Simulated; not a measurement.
# ZnS (F-43m) under biaxial strain in the (001) plane, part 2 of 2

Aim: how do the optical modes of ZnS (F-43m) shift and split under this strain?

DFT PBE, scalar-relativistic, plane waves, PAW; PAW set soft_1.

So far, mean high-frequency dielectric constant: step 4 (zone-centre response at rest) 5.94; step 6 (strain 4 %) 6.03.

The database entry behind the starting cell differs from later determinations by our own check (about 0.1 % short), so it need not match the best structure at ambient conditions.

## 7. A member of the series: biaxial strain of -4 % in the (001) plane (continued)

The steps of the relaxation:

```csv
step,energy less that of the first step (eV),largest force component (eV/Å),pressure (GPa),volume (Å³)
1,0.0000,0.0000,3.59,38.43
2,-0.0013,0.0000,3.06,38.66
3,-0.0015,0.0000,2.66,38.84
4,-0.0015,0.0000,2.66,38.84
5*,-0.0017,0.0000,2.66,38.84
```

Relaxation steps marked * repeat the geometry before them on a plane-wave basis chosen anew for their cell, so energy and pressure can jump there.

Forces are held to the 8 operations that the run works with; a distortion that breaks them can't arise in this run.

| conventional cell, symmetrised | before | after | change |
| --- | --- | --- | --- |
| a (Å) | 3.695 | 3.695 | -0.0 % |
| b (Å) | 3.695 | 3.695 | -0.0 % |
| c (Å) | 5.628 | 5.689 | +1.1 % |
| volume (Å³/atom) | 19.21 | 19.42 | +1.1 % |

Final coordinates:

```
S Zn
1.0
     0.00000    2.61296    2.84447
     2.61296    0.00000    2.84447
     2.61296    2.61296    0.00000
S Zn
1 1
Direct
  0.00000 0.00000 0.00000
  0.75000 0.75000 0.75000
```

This step gave:

```yaml
pressure: 2.656 GPa
gap_on_the_k_mesh: 2.028 eV
volume_per_atom: 19.42 Å³
```

The forces vanish by symmetry.

## 8. Modes of this member: biaxial strain of -4 % in the (001) plane

The zone-centre modes follow for biaxial strain of -4 % in the (001) plane, with the response to a field.

File input.yaml:

```yaml
crystal:
  lattice:
    - [0.0, 2.6129576241, 2.8444660862]
    - [2.6129576241, 0.0, 2.8444660862]
    - [2.6129576241, 2.6129576241, 0.0]
  atoms:
    - { symbol: S, position: [0.0, 0.0, 0.0] }
    - { symbol: Zn, position: [0.75, 0.75, 0.75] }
kpoints:
  mp_grid: { grid: [12, 12, 12] }
hamiltonian:
  xc: pbe
  pseudopotentials: { kind: paw, paw: { folder: soft_1 } }
scf:
  occupations: { method: fixed }
output:
  eigenvalues: true
phonons:
  method: dfpt
  dielectric: true
  rigid_motions: translations
```

Run with:

```sh
> dft run input.yaml --threads 4 --pin off --max-ram 10240MiB --backend cpu --events-out ev --progress --plain --runs-dir out
```

It took 2 min on 4 threads of Arm Neoverse V1, shared host; peak memory 1.8 GiB; 7.8 min of CPU time.

Numbers from this step:

* sum-rule residual before enforcement: 2.77e-4 eV/Å²
* miss of the charge sum rule: 9.73e-4 e
* estimated error of the dielectric tensor: 0.01590
* estimated error of the Born charges: 0.01319 e
* highest optical mode at the zone centre (no LO-TO term): 283.6 cm⁻¹
* lowest optical zone-centre mode: 271.0 cm⁻¹
* mean high-frequency dielectric constant: 5.972
* largest Born charge (third of the trace): -1.981 e
* mean static dielectric constant: 9.023
* top of the zone-centre spectrum with the field: 351.2 cm⁻¹

Without the LO-TO term. Patterns of degenerate modes are one choice out of their space. The modes at Γ (shares of kinetic energy by element, %):

```csv
mode,frequency (cm⁻¹),symmetry,S %,Zn %
1,0.0,acoustic,33,67
2,0.0,acoustic,33,67
3,0.0,acoustic,33,67
4,271.0,E,67,33
5,271.0,E,67,33
6,283.6,B2,67,33
```

Transverse modes. Infrared lines, with heights relative to the strongest:

| position (cm⁻¹) | label | relative intensity |
| --- | --- | --- |
| 271 | E | 100 |
| 284 | B2 | 62 |

Without the LO-TO term the lowest optical mode is real, 271 cm⁻¹, and the highest lies at 283.6 cm⁻¹.

## 9. The series together

The members are set side by side, also those not shown above.

Stress is positive in compression; energies are extrapolated to zero smearing, and E0 is that at rest; the axis is the normal of the plane; the edges not held and the atoms are relaxed in each cell. State of the crystal along the series:

```csv
strain (%),in-plane stress (GPa),free strain along [001] (%),E - E0 (meV/atom),gap on mesh (eV),ε∞ along the axis,"ε∞ across the axis, mean",ε0 along the axis,"ε0 across the axis, mean","largest Born charge in size, a third of the trace (e)","top mode with the field, highest of q along x, y and z (cm⁻¹)"
-4,3.984,4.506,19.33,2.028,6.207,5.855,9.516,8.777,1.981,351.2
-3,2.903,3.389,10.65,2.03,6.124,5.864,9.459,8.883,1.989,344.8
-2,1.88,2.269,4.64,2.028,6.052,5.88,9.414,9.013,1.997,338.6
-1,0.9148,1.137,1.139,2.021,5.989,5.904,9.377,9.167,2.007,332.5
0,6.32e-5,0,0,2.011,5.936,5.936,9.347,9.347,2.018,326.4
1,-0.8559,-1.165,1.093,1.927,5.891,5.974,9.325,9.554,2.029,324.7
2,-1.667,-2.342,4.271,1.847,5.854,6.021,9.309,9.792,2.042,322.9
3,-2.432,-3.536,9.419,1.77,5.826,6.074,9.3,10.06,2.056,320.9
4,-3.154,-4.75,16.41,1.696,5.805,6.136,9.296,10.37,2.071,318.8
```

Without the LO-TO term; optical modes are counted from below at rest and tracked from member to member by their patterns, and modes that stay within 0.3 cm⁻¹ of each other stand once; labels, where given, are those at rest; the edges not held and the atoms are relaxed in each cell. Optical modes along the series:

```
strain (%)  optical mode 1 T2, singlet (cm⁻¹)  optical mode 2 T2, doublet (cm⁻¹)
        -4                              283.6                                271
        -3                              277.5                              268.7
        -2                              271.5                              266.1
        -1                              265.7                              263.3
         0                              260.1                              260.1
         1                              254.8                              256.8
         2                              249.8                              253.2
         3                              244.9                              249.3
         4                              240.2                              245.2
```

Value and slope at zero strain of a cubic (a lower polynomial where under five rows exist) through the rows within 2 % of rest. Slopes at rest:

```
                      mode  frequency (cm⁻¹)  shift per percent of strain (cm⁻¹)  shift per GPa of compressive stress (cm⁻¹)
optical mode 1 T2, singlet             260.2                               -5.44                                        6.14
optical mode 2 T2, doublet             260.2                               -3.24                                        3.67
```

## 10. Outcome

* members: 9
* highest optical mode at the zone centre (no LO-TO term), at rest: 260.1 cm⁻¹
* biaxial modulus in the (001) plane: 88.5 GPa
* optical mode 1 T2, singlet, shift per percent: -5.44 cm⁻¹
* optical mode 2 T2, doublet, shift per percent: -3.24 cm⁻¹

In words: The stress changes by 0.88 GPa for each percent, a biaxial modulus of 88 GPa in the (001) plane. For each percent the free edge responds with -1.15 %. The strain lowers the symmetry: the level at 260.1 cm⁻¹ splits, into 283.6 and 271.0 cm⁻¹ at -4 %. The fastest shift in the table of slopes is -5.4 cm⁻¹ for each percent (optical mode 1 T2, singlet), or 6.1 cm⁻¹ for each GPa of compressive stress. For small strain, the measured shift of a line that Raman or infrared light can see, divided by its slope, estimates the stress, if the state of stress is of this kind. For infrared-active modes these slopes hold for the transverse lines; longitudinal ones carry the field and shift otherwise. These are harmonic frequencies at zero temperature: anharmonic shifts, linewidths and thermal expansion are left out. Only the zone centre was solved, so an instability at another wavevector cannot show here.

[Logs are printed without paths, hosts, clocks, repeated set-up lines and the standing remarks that a program may print on its own settings, such as how far it seeks lower states.]

[Hosts, paths, dates, database ids (printed as entryN), source tags and the programs' standing remarks are cut or masked in the printed files.]
